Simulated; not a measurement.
# Sn2SO (model structure) sheet: optical absorption

Wanted: the polarisability per area and the absorbance of a Sn2SO (model structure) sheet. The cell was made here by substitution or stacking, whether or not such a phase is known.

Main program and level: unnamed code; DFT, PBE, plane-wave PAW, default files, scalar-relativistic, independent-particle optical response without local fields.

**1. Starting point**

The cell holds 4 atoms: 2 Sn, 1 S and 1 O. Cell: a = 4.022 Å, b = 3.700 Å, c = 29.230 Å, α = 90.0°, β = 90.0°, γ = 90.0°. The S of the upper face replaced by O in a single layer of SnS. Vacuum lies along c. The height across the vacuum is the one that the program set for its solve, not the one typed.

**2. Relaxation**

The structure was built or cut out here, so it is relaxed before any spectrum is computed.

This step: DFT, PBE, plane-wave PAW, default files, scalar-relativistic, relaxation.

input.yaml

```yaml
crystal:
  lattice:
    - [4.02227172, 0.0, 0.0]
    - [0.0, 3.70023012, 0.0]
    - [0.0, 0.0, 18.92544]
  atoms:
    - { symbol: Sn, position: [0.0, 0.0, 0.57172949] }
    - { symbol: Sn, position: [0.5, 0.5, 0.42827051] }
    - { symbol: S, position: [0.0991, 0.0, 0.44463758] }
    - { symbol: O, position: [0.5991, 0.5, 0.55536242] }
  periodic: [true, true, false]
kpoints:
  mp_grid: { grid: [7, 7, 1] }
scf:
  occupations: { method: fermi_dirac, width: 0.05 }
hamiltonian:
  xc: pbe
  pseudopotentials: { kind: paw }
output:
  forces: true
  stress: true
relax:
  f_tol: 0.02
  max_steps: 50
  cell: {}
```

Started as:

```
dft run input.yaml --threads 4 --pin off --max-ram 8192MiB --backend cpu --events-out ev --progress --plain --runs-dir out
```

Numbers of over 12 decimals in the logs are rounded to 6 here.

Output:

```text
Warning: crystal.periodic: the lattice vector that does not repeat stood 0.000° off the slab's normal, 18.925 Å along it as the deck builds it. The run solves the slab on a vector along the normal, 29.230 Å long, with every atom where it was (on the deck's vector they left 16.21 Å outside them, and the widest stretch free of ions among them is 2.10 Å). A fractional position that the run reports is one of the run's ce [...]
crystal.periodic: the lattice vector that does not repeat stood 0.000° off the slab's normal, 18.925 Å along it as the deck builds it. The run solves the slab on a vector along the normal, 29.230 Å long, with every atom where it was (on the deck's vector they left 16.21 Å outside them, and the widest stretch free of ions among them is 2.10 Å). A fractional position that the run reports is one of the run's cell, which [...]
Engine: dft, x86_64-unknown-linux-gnu
Pseudopotentials: kind: paw
Pseudopotential: Sn, paw, valence charge 14, recommended cutoff 420 eV (normal), Sn.paw
Pseudopotential: S, paw, valence charge 6, recommended cutoff 420 eV (normal), S.paw
Pseudopotential: O, paw, valence charge 6, recommended cutoff 420 eV (normal), O.paw
Functional definition: PBE
  parameter kappa = 0.804
  parameter beta = 0.066725
  exchange = pbe_x(kappa = kappa, mu = beta*pi^2/3)
  correlation = pbe_c(beta = beta)
Crystal: 4 atoms, lattice volume = 435.040 Å³
Basis set: ecut = 420 eV, 8465 PW (Γ), exchange–correlation on 54×50×400 points (8 copies of the dense FFT grid, shifted against one another)
Bands: 24, of which v1, the nominal top of the filled ones, is band 20 counted from 1 (19 counted from 0)
Symmetry: 2 space group operations
Space group: Pm (ITA 6), of the structure as read, at distance tolerance 7.6e-5 Å
k-points: 16 of 49 (time reversal used)
Non-local potential: Sn, projectors of the file, l = 0: 2, l = 1: 2, l = 2: 2, l = 3: 2
Non-local potential: S, projectors of the file, l = 0: 2, l = 1: 2, l = 2: 2
Non-local potential: O, projectors of the file, l = 0: 2, l = 1: 2, l = 2: 1
PAW form: soft (Blöchl's): semilocal exchange-correlation on the pseudo side does not see the compensation charge
PAW one-centre angular grid: Sn, 590 points (default); XC on 64 Gauss nodes
PAW one-centre angular grid: S, 110 points (default); XC on 64 Gauss nodes
PAW one-centre angular grid: O, 110 points (default); XC on 64 Gauss nodes
Initial density: superposition of atomic densities (neutral atoms: chi_scale 0, normalization atom), corrected by the library's trained network
Initial wavefunctions: pseudopotential atomic-orbital guess
Functional: x = pbe(κ = 0.804, μ = 0.219515), c = pbe(β = 0.066725)
SCF iter   1: F=—  HF=-13517.362324 eV  |F-HF|=—  |Δ(HF+E_count)|=         —  Δρ=1.46e-3  dr2=1.85e-2  ethr=1.77e-3  ⟨swp⟩=11.5  Hψ=2745  notcnv=0
preconditioner: auto → Resta (q_TF=auto, 1.833 Å⁻¹)  ε∞=1.5  [insulator: Δε(μ)=1.326 eV  Ē_g=16.541 eV  σ=0.050 eV  W_gap=1.00  n_scr=48 (ndim 8)  ℏωp=11.3 eV  f_vac=0.764  D(μ)=0.00/eV (n_scr^D=0)  ε∞_Penn≈1.5  vacuum switching on, ρ_ref=2.0e-2 e/Å³]
SCF iter   2: F=—  HF=-13517.362539 eV  |F-HF|=—  |Δ(HF+E_count)|=   2.15e-4  Δρ=1.72e-3  dr2=3.14e-2  ethr=4.63e-5  ⟨swp⟩=3.2  Hψ=1044  notcnv=0
SCF iter   3: F=—  HF=-13517.359698 eV  |F-HF|=—  |Δ(HF+E_count)|=   2.84e-3  Δρ=9.07e-4  dr2=8.35e-3  ethr=4.63e-5  ⟨swp⟩=3.6  Hψ=791  notcnv=0
SCF iter   4: F=—  HF=-13517.358893 eV  |F-HF|=—  |Δ(HF+E_count)|=   8.05e-4  Δρ=2.76e-4  dr2=3.97e-4  ethr=2.09e-5  ⟨swp⟩=1.9  Hψ=447  notcnv=0
SCF iter   5: F=—  HF=-13517.359026 eV  |F-HF|=—  |Δ(HF+E_count)|=   1.33e-4  Δρ=8.13e-5  dr2=3.90e-5  ethr=9.94e-7  ⟨swp⟩=3.4  Hψ=869  notcnv=0
SCF iter   6: F=—  HF=-13517.358968 eV  |F-HF|=—  |Δ(HF+E_count)|=   5.80e-5  Δρ=4.14e-5  dr2=1.06e-5  ethr=9.75e-8  ⟨swp⟩=3.2  Hψ=758  notcnv=0
SCF iter   7: F=—  HF=-13517.358970 eV  |F-HF|=—  |Δ(HF+E_count)|=   2.41e-6  Δρ=1.53e-5  dr2=1.00e-6  ethr=2.65e-8  ⟨swp⟩=3.6  Hψ=853  notcnv=0
SCF iter   8: F=-13517.358972 eV  HF=-13517.358971 eV  |F-HF|=1.28e-7  |Δ(HF+E_count)|=   1.29e-6  Δρ=5.08e-6  dr2=9.07e-8  ethr=2.50e-10  ⟨swp⟩=5.2  Hψ=2230  notcnv=0
SCF 1 converged in 8 iterations: F = -13517.358972 eV  dr2 = 9.07e-8
  greatest PAW one-centre occupation: 0.993 electrons in one spin orbital (limit 2), on the Sn atom at site 0 (counted from 0), in its partial waves of l = 2
relax step   1: F+E_penalty+E_count = -13517.35897162 eV  Δ(F+E_penalty+E_count) = +0.000e0 eV  max|allowed force component| = 1.700e0 eV/Å  Δτ_max = 0.0000 Å  P = +2.324 N/m  Ω = 435.040 Å³  fix = [c, alpha, beta]  reactions: c +0.000 N/m; beta +0.000 N/m/rad  (8 SCF iters, dr2 threshold 1.00e-7 eV, accepted)
Crystal: 4 atoms, lattice volume = 437.798 Å³
Basis set: ecut = 420 eV, 8517 PW (Γ), exchange–correlation on 54×50×400 points (8 copies of the dense FFT grid, shifted against one another)
Initial density: handed on by an earlier stage of this run
Initial wavefunctions: those handed on with the density
iter 1 solved again at ethr=1.63e-3 eV; its pass at ethr=3.10e-3 eV (dr2=6.51e-1 eV) is discarded
SCF iter   1: F=—  HF=-13518.084959 eV  |F-HF|=—  |Δ(HF+E_count)|=         —  Δρ=6.87e-3  dr2=6.52e-1  ethr=1.63e-3  ⟨swp⟩=1.4  Hψ=3216  notcnv=0
preconditioner: auto → Resta (q_TF=auto, 1.831 Å⁻¹)  ε∞=1.5  [insulator: Δε(μ)=1.426 eV  Ē_g=16.548 eV  σ=0.050 eV  W_gap=1.00  n_scr=48 (ndim 8)  ℏωp=11.2 eV  f_vac=0.761  D(μ)=0.00/eV (n_scr^D=0)  ε∞_Penn≈1.5  vacuum switching on, ρ_ref=2.0e-2 e/Å³]
SCF iter   2: F=—  HF=-13518.121471 eV  |F-HF|=—  |Δ(HF+E_count)|=   3.65e-2  Δρ=5.75e-3  dr2=1.35e0  ethr=1.63e-3  ⟨swp⟩=5.8  Hψ=1330  notcnv=0
SCF iter   3: F=—  HF=-13517.967571 eV  |F-HF|=—  |Δ(HF+E_count)|=   1.54e-1  Δρ=2.74e-3  dr2=2.72e-2  ethr=1.63e-3  ⟨swp⟩=4.1  Hψ=851  notcnv=0
SCF iter   4: F=—  HF=-13517.963288 eV  |F-HF|=—  |Δ(HF+E_count)|=   4.28e-3  Δρ=1.87e-3  dr2=1.28e-2  ethr=6.80e-5  ⟨swp⟩=3.2  Hψ=761  notcnv=0
SCF iter   5: F=—  HF=-13517.962101 eV  |F-HF|=—  |Δ(HF+E_count)|=   1.19e-3  Δρ=4.52e-4  dr2=1.45e-3  ethr=3.20e-5  ⟨swp⟩=2.6  Hψ=645  notcnv=0
SCF iter   6: F=—  HF=-13517.961939 eV  |F-HF|=—  |Δ(HF+E_count)|=   1.61e-4  Δρ=1.53e-4  dr2=6.32e-5  ethr=3.62e-6  ⟨swp⟩=3.1  Hψ=657  notcnv=0
SCF iter   7: F=—  HF=-13517.961903 eV  |F-HF|=—  |Δ(HF+E_count)|=   3.66e-5  Δρ=3.81e-5  dr2=5.67e-6  ethr=1.58e-7  ⟨swp⟩=3.6  Hψ=895  notcnv=0
SCF iter   8: F=—  HF=-13517.961903 eV  |F-HF|=—  |Δ(HF+E_count)|=   6.72e-7  Δρ=1.24e-5  dr2=7.36e-7  ethr=1.42e-8  ⟨swp⟩=3.0  Hψ=803  notcnv=0
[...]
relax step  12: F+E_penalty+E_count = -13518.34590233 eV  Δ(F+E_penalty+E_count) = -2.711e-2 eV  max|allowed force component| = 7.157e-3 eV/Å  Δτ_max = 0.0000 Å  P = +0.266 N/m  Ω = 480.313 Å³  fix = [c, alpha, beta]  reactions: c +0.000 N/m; beta +0.000 N/m/rad  stress off target by 4.35e-1 N/m on what of the cell is left free  SCF on the basis re-selected at this cell (its energy is not comparable with the rows above)  (10 SCF iters)
relax step  13: F+E_penalty+E_count = -13518.35078496 eV  Δ(F+E_penalty+E_count) = -4.883e-3 eV  max|allowed force component| = 1.116e-2 eV/Å  Δτ_max = 0.0274 Å  P = +0.143 N/m  Ω = 487.934 Å³  energy of the carried Pulay correction = -1.812e-3 eV  fix = [c, alpha, beta]  reactions: c -0.000 N/m; beta +0.000 N/m/rad  (7 SCF iters, dr2 threshold 2.93e-7 eV, accepted)
relax step  14: F+E_penalty+E_count = -13518.35184097 eV  Δ(F+E_penalty+E_count) = -1.056e-3 eV  max|allowed force component| = 5.544e-2 eV/Å  Δτ_max = 0.0347 Å  P = +0.012 N/m  Ω = 499.417 Å³  energy of the carried Pulay correction = -4.943e-3 eV  fix = [c, alpha, beta]  reactions: c +0.000 N/m; beta +0.000 N/m/rad  (8 SCF iters, dr2 threshold 1.12e-7 eV, accepted)
relax step  15: F+E_penalty+E_count = -13518.34050472 eV  Δ(F+E_penalty+E_count) = +1.134e-2 eV  max|allowed force component| = 2.453e-1 eV/Å  Δτ_max = 0.0697 Å  P = +0.123 N/m  Ω = 504.438 Å³  energy of the carried Pulay correction = -6.478e-3 eV  fix = [c, alpha, beta]  (8 SCF iters, dr2 threshold 1.92e-7 eV, rejected (line search))
relax step  16: F+E_penalty+E_count = -13518.35197093 eV  Δ(F+E_penalty+E_count) = -1.300e-4 eV  max|allowed force component| = 2.885e-2 eV/Å  Δτ_max = 0.0149 Å  P = -0.014 N/m  Ω = 500.323 Å³  energy of the carried Pulay correction = -5.208e-3 eV  fix = [c, alpha, beta]  reactions: c +0.000 N/m; beta -0.000 N/m/rad  (12 SCF iters, accepted)
relax step  17: F+E_penalty+E_count = -13518.35195070 eV  Δ(F+E_penalty+E_count) = +2.024e-5 eV  max|allowed force component| = 8.871e-3 eV/Å  Δτ_max = 0.0058 Å  P = +0.009 N/m  Ω = 500.683 Å³  energy of the carried Pulay correction = -5.316e-3 eV  fix = [c, alpha, beta]  reactions: c -0.000 N/m; beta +0.000 N/m/rad  (6 SCF iters, dr2 threshold 5.20e-8 eV, accepted)
relax step  18: F+E_penalty+E_count = -13518.35968114 eV  Δ(F+E_penalty+E_count) = -7.730e-3 eV  max|allowed force component| = 8.913e-3 eV/Å  Δτ_max = 0.0000 Å  P = +0.043 N/m  Ω = 500.683 Å³  fix = [c, alpha, beta]  reactions: c +0.000 N/m; beta +0.000 N/m/rad  stress off target by 9.84e-2 N/m on what of the cell is left free  SCF on the basis re-selected at this cell (its energy is not comparable with the rows above)  (8 SCF iters)
relax step  19: F+E_penalty+E_count = -13518.35977183 eV  Δ(F+E_penalty+E_count) = -9.069e-5 eV  max|allowed force component| = 2.466e-3 eV/Å  Δτ_max = 0.0068 Å  P = +0.028 N/m  Ω = 502.738 Å³  energy of the carried Pulay correction = -4.532e-4 eV  fix = [c, alpha, beta]  reactions: c +0.000 N/m; beta +0.000 N/m/rad  (7 SCF iters, dr2 threshold 1.50e-8 eV, accepted)
relax step  20: F+E_penalty+E_count = -13518.35926584 eV  Δ(F+E_penalty+E_count) = +5.060e-4 eV  max|allowed force component| = 3.155e-3 eV/Å  Δτ_max = 0.0120 Å  P = +0.017 N/m  Ω = 506.591 Å³  energy of the carried Pulay correction = -1.336e-3 eV  fix = [c, alpha, beta]  reactions: c +0.000 N/m; beta +0.000 N/m/rad  (8 SCF iters, dr2 threshold 5.78e-9 eV, accepted)
iter 1 solved again at ethr=5.78e-7 eV; its pass at ethr=3.10e-3 eV (dr2=2.31e-4 eV) is discarded
SCF iter   1: F=—  HF=-13518.360412 eV  |F-HF|=—  |Δ(HF+E_count)|=         —  Δρ=3.88e-5  dr2=8.63e-7  ethr=5.78e-7  ⟨swp⟩=5.4  Hψ=3886  notcnv=0
preconditioner: auto → Resta (q_TF=auto, 1.787 Å⁻¹)  ε∞=1.4  [insulator: Δε(μ)=1.892 eV  Ē_g=16.523 eV  σ=0.050 eV  W_gap=1.00  n_scr=48 (ndim 8)  ℏωp=10.4 eV  f_vac=0.767  D(μ)=0.00/eV (n_scr^D=0)  ε∞_Penn≈1.4  vacuum switching on, ρ_ref=2.0e-2 e/Å³]
SCF iter   2: F=—  HF=-13518.360646 eV  |F-HF|=—  |Δ(HF+E_count)|=   2.34e-4  Δρ=1.96e-5  dr2=5.39e-7  ethr=2.16e-9  ⟨swp⟩=3.2  Hψ=979  notcnv=0
SCF iter   3: F=—  HF=-13518.360738 eV  |F-HF|=—  |Δ(HF+E_count)|=   9.22e-5  Δρ=1.31e-5  dr2=6.14e-7  ethr=1.35e-9  ⟨swp⟩=2.4  Hψ=561  notcnv=0
SCF iter   4: F=—  HF=-13518.360779 eV  |F-HF|=—  |Δ(HF+E_count)|=   4.11e-5  Δρ=1.68e-6  dr2=2.94e-8  ethr=1.35e-9  ⟨swp⟩=2.8  Hψ=582  notcnv=0
SCF iter   5: F=—  HF=-13518.360781 eV  |F-HF|=—  |Δ(HF+E_count)|=   1.88e-6  Δρ=9.51e-7  dr2=1.48e-9  ethr=7.34e-11  ⟨swp⟩=2.8  Hψ=555  notcnv=0
SCF iter   6: F=—  HF=-13518.360782 eV  |F-HF|=—  |Δ(HF+E_count)|=   6.70e-7  Δρ=3.35e-7  dr2=2.06e-10  ethr=3.70e-12  ⟨swp⟩=2.9  Hψ=775  notcnv=0
SCF iter   7: F=-13518.360782 eV  HF=-13518.360782 eV  |F-HF|=3.36e-9  |Δ(HF+E_count)|=   1.58e-7  Δρ=6.98e-8  dr2=1.73e-11  ethr=1.00e-12  ⟨swp⟩=7.6  Hψ=2764  notcnv=0
SCF 21 converged in 7 iterations: F = -13518.360782 eV  dr2 = 1.73e-11
relax step  21: F+E_penalty+E_count = -13518.36078199 eV  Δ(F+E_penalty+E_count) = -1.516e-3 eV  max|allowed force component| = 3.087e-3 eV/Å  Δτ_max = 0.0000 Å  P = +0.023 N/m  Ω = 506.591 Å³  fix = [c, alpha, beta]  reactions: c +0.000 N/m; beta +0.000 N/m/rad  stress off target by 3.19e-2 N/m on what of the cell is left free  SCF on the basis re-selected at this cell (its energy is not comparable with the rows above)  (7 SCF iters)
basis re-selected at this cell: Δ(F+E_penalty+E_count) = -1.516e-3 eV, ΔP = +0.005 N/m vs the last step (what re-selecting the basis moved, of the pressure what is left beyond the Pulay correction that the steps carried, after the strain that the cell walked since its last selection, with what the two solves' SCF thresholds leave and, on support functions, any second-order correction that the steps lacked; it is no m [...]
SCF converged after 7 iterations
Free energy (F): -13518.360782 eV
Harris-Foulkes:  -13518.360782 eV  (|F-HF|=3.36e-9)
Internal energy: -13518.360782 eV  (E = F + TS)
E sigma→0 (E₀):  -13518.360782 eV
Fermi energy:    -4.204298 eV
--- Per-component energies (eV) ---
  E_band       = -720.599934
  E_kinetic    = 651.027888
  E_local      = -51166.504172  (includes V_loc(G=0)·N_el)
  E_nonlocal   = 11.661862
  E_hartree    = 25450.293227
  E_xc         = -935.386692
  E_vxc        = -372.097164  (∫ρ·V_xc dr)
  E_paw        = -9027.390332  (= ΣΔE_a)
  E_vpaw       = -745.277518  (= ΣTr[D̂ρ^β])
  E_aug_tail   = 0.002386  (compensation charges beyond the density's cutoff)
  E_ewald      = 21497.935051
  E_smearing   = -0.000000  (= −TS)
  E_closure    = -0.000000  (closes the sum)
  Σ components = -13518.360782   (vs F -13518.360782, Δ=0.00e0)
--- Forces (eV/Å), atoms counted from 1 ---
  atom   1  Sn     0.00034291     0.00000000     0.00308679
  atom   2  Sn     0.00299626     0.00000000    -0.00133156
  atom   3  S     -0.00139088    -0.00000000    -0.00045078
  atom   4  O     -0.00194642    -0.00000000    -0.00130477
  max |Σ_I F_I| component: 1.88e-6 eV/Å
--- 2D stress c σ (N/m, compression-positive) ---
        0.031924      -0.000000      -0.000000
       -0.000000       0.013206       0.000000
       -0.000000       0.000000       0.000000
  P = ½ c Tr σ = 0.0226 N/m
--- Relaxed structure (18 steps of the walk, 17 accepted, 3 SCFs on fresh bases) ---
  F+E_penalty+E_count = -13518.36078199 eV   max|allowed force component| = 3.087e-3 eV/Å   (the final SCF, on the basis selected at the relaxed cell)
  cell:  # Å, volume = 506.5908 Å³
    - [4.765834, 0.0, 0]
    - [0.0, 3.636544, 0.0]
    - [0, 0.0, 29.230049]
  atoms:
    - { symbol: Sn, position: [-0.118891, 0.0, 0.372816] }
    - { symbol: Sn, position: [0.516183, 0.500000, 0.279115] }
    - { symbol: S, position: [0.136296, 0.0, 0.294080] }
    - { symbol: O, position: [0.664612, 0.500000, 0.348920] }
```

Wall time 2 min (4 threads of Intel Xeon Platinum 8488C (Sapphire Rapids), shared host); peak memory 0.83 GiB; 7.1 min of CPU time.

With the open boundary the program solves in a cell lengthened to 29.2 Å along the normal; volumes below are of that cell.

The steps of the relaxation:

| step | energy less that of the first step (eV) | largest force component (eV/Å) | volume (Å³) |
| --- | --- | --- | --- |
| 1 | 0.0000 | 1.6999 | 435.04 |
| 2 | -0.6029 | 1.0292 | 437.80 |
| 3 | -0.8337 | 0.3352 | 442.14 |
| 4 | -0.9274 | 0.2781 | 458.99 |
| 5 | -0.9363 | 0.1990 | 464.16 |
| 6 | -0.9483 | 0.0719 | 470.63 |
| 7 | -0.9519 | 0.0795 | 475.38 |
| 8 | -0.9569 | 0.0349 | 481.80 |
| 9 | -0.9588 | 0.0264 | 482.79 |
| 10 | -0.9595 | 0.0167 | 481.45 |
| 11 | -0.9598 | 0.0069 | 480.31 |
| 12* | -0.9869 | 0.0072 | 480.31 |
| 13 | -0.9918 | 0.0112 | 487.93 |
| 14 | -0.9929 | 0.0554 | 499.42 |
| 15 | -0.9815 | 0.2453 | 504.44 |
| 16 | -0.9930 | 0.0289 | 500.32 |
| 17 | -0.9930 | 0.0089 | 500.68 |
| 18* | -1.0007 | 0.0089 | 500.68 |
| 19 | -1.0008 | 0.0025 | 502.74 |
| 20 | -1.0003 | 0.0032 | 506.59 |
| 21* | -1.0018 | 0.0031 | 506.59 |

Relaxation steps marked * repeat the geometry before them on a plane-wave basis chosen anew for their cell, so energy and pressure can jump there. Relaxation step 15 was tried and not accepted.

Forces are held to the 2 operations that the run works with; a distortion that breaks them can't arise in this run.

| cell as run | before | after | change |
| --- | --- | --- | --- |
| a (Å) | 4.022 | 4.766 | +18.5 % |
| b (Å) | 3.700 | 3.637 | -1.7 % |

The atoms that moved most (Å, along periodic axes as changes of fractional coordinates times the final cell, across vacuum about the mean position):

| atom | dx | dy | dz | length |
| --- | --- | --- | --- | --- |
| Sn1 | -0.567 | 0.000 | 0.077 | 0.572 |
| O4 | 0.312 | 0.000 | -0.312 | 0.441 |
| S3 | 0.177 | 0.000 | 0.181 | 0.253 |
| Sn2 | 0.077 | 0.000 | 0.053 | 0.094 |

The relaxation ends with a largest force component of 0.0031 eV/Å.

(Part 1 of 2 ends here.)

[Logs are printed without paths, hosts, clocks, repeated set-up lines and the standing remarks that a program may print on its own settings, such as how far it seeks lower states.]

[Hosts, paths, dates, database ids (printed as entryN), source tags and the programs' standing remarks are cut or masked in the printed files.]
